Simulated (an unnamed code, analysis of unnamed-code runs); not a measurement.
Computed results, one entry a study.

### Spin states of V_Na in Na2WO4 (Fd-3m)

The cell holds 55 atoms: 15 Na, 8 W and 32 O. Its edges and angles: a = 9.109 Å, b = 9.109 Å, c = 9.109 Å, α = 90.0°, β = 90.0°, γ = 90.0°. It derives from Na2WO4 (space group Fd-3m). Nearest the centre at fractional (0.875, 0.375, 0.625): O46 at 2.51 Å, O54 at 2.51 Å, O42 at 2.52 Å, O27 at 2.52 Å, O38 at 2.52 Å, O28 at 2.52 Å, Na3 at 3.09 Å, Na7 at 3.09 Å.

- method: plane-wave PAW DFT, PBEsol; single point of a defect supercell from a chosen pattern of moments, total moment held (and 1 further level or step)
- program: the unnamed code and analysis of the unnamed code runs 0.2.0
- settings of one run: cutoff 420 eV, 1×1×1 k-mesh, smearing width 0.01 eV, host energy dense -2208.09 eV/atom, host miss at planned k 0.00294519 eV/atom, planned k 1x1x1 Gamma-centred, pattern (1, 0, 1, 1), neighbours (45, 53, 41, 26), cell from the host's, relaxed in a run of its own
- cost: 6 runs, 2.3 min in all on 4 threads of Arm Neoverse V1, shared host (the runs of this entry)
- notes: The run is spin-polarised, with a total moment of 3.00 μB a cell (absolute 3.15). One k-point samples the zone, so gaps and level spacings can miss the band edges. Keep in mind: sampling at the zone centre alone can move energies of charged and open-shell states by tenths of an eV or more in cells of this size; PBEsol makes the gap too small and tends to spread out bound carriers; spin–orbit coupling, which can matter with heavy atoms, is left out.
- lowest total moment (PBEsol): 1 μB
- next total moment (PBEsol): 3 μB, 4.973 eV higher

Under PBEsol the 6 starts end in 2 distinct energies; a total of 1 μB lies lowest, 4.973 eV under 3 μB. In the lowest state the spheres of these neighbours hold 0.16 of the 1 μB, so most of the spin lies outside them or farther off.

[Hosts, paths, dates, database ids (printed as entryN), source tags and the programs' standing remarks are cut or masked in the printed files.]
